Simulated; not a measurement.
# Calculated records

```xyz
4
Lattice="-1.737 1.737 5.876 1.737 -1.737 5.876 1.737 1.737 -5.876" Properties=species:S:1:pos:R:3 pbc="T T T" subject="λ, α²F and ρ(T) of NbAs (I4_1md)" method="DFT PBE, scalar-relativistic, plane waves, PAW" program="unnamed code" settings_of_one_run="cutoff 420 eV, 6×6×6 k-mesh, Methfessel-Paxton occupations, smearing width 0.2 eV, 12×12×12 scattering mesh, electron occupations off, 2×2×2 q-mesh" cost="6 runs, 30 min in all on 8 threads of Arm Neoverse V2, shared host (the runs of this entry)" notes="The program’s warnings: band overlap at count, metallic iterate and phonon interpolation lacks dipole term. The resistivity is not converged: the component that moves most changes by 16 % between the two finest meshes at 300 K. In the run quoted no mode is imaginary at the wavevectors of the 2×2×2 mesh; wavevectors off that mesh are interpolated. Only scattering by harmonic phonons counts; impurities, grain boundaries and thermal expansion are left out." run="PBE, q 2×2×2, k 6×6×6, scattering 12×12×12" coupling_constant_lambda="0.0629" log_mean_phonon_energy_omega_log="21.7 meV" states_at_the_fermi_level="0.226 states/eV/spin/cell" resistivity_at_300_k="69.8, 69.8, 39.2 μΩ cm (xx, yy, zz)" drude_plasma_energy="1.02, 1.02, 1.39 eV (xx, yy, zz)" resistivity_times_mean_free_path="141, 141, 81.0 × 10⁻¹⁶ Ω m² (xx, yy, zz)" change_between_its_two_finest_scattering_meshes="λ 55 %, resistivity at 300 K 16 %" time_of_that_run="2.8 min"
Nb    0.000    0.000   -0.013
Nb    0.000    1.737    2.925
As    0.000    0.000    4.902
As    1.737    0.000    1.964
```

[Logs are printed without paths, hosts, clocks, repeated set-up lines and the standing remarks that a program may print on its own settings, such as how far it seeks lower states.]

[Hosts, paths, dates, database ids (printed as entryN), source tags and the programs' standing remarks are cut or masked in the printed files.]
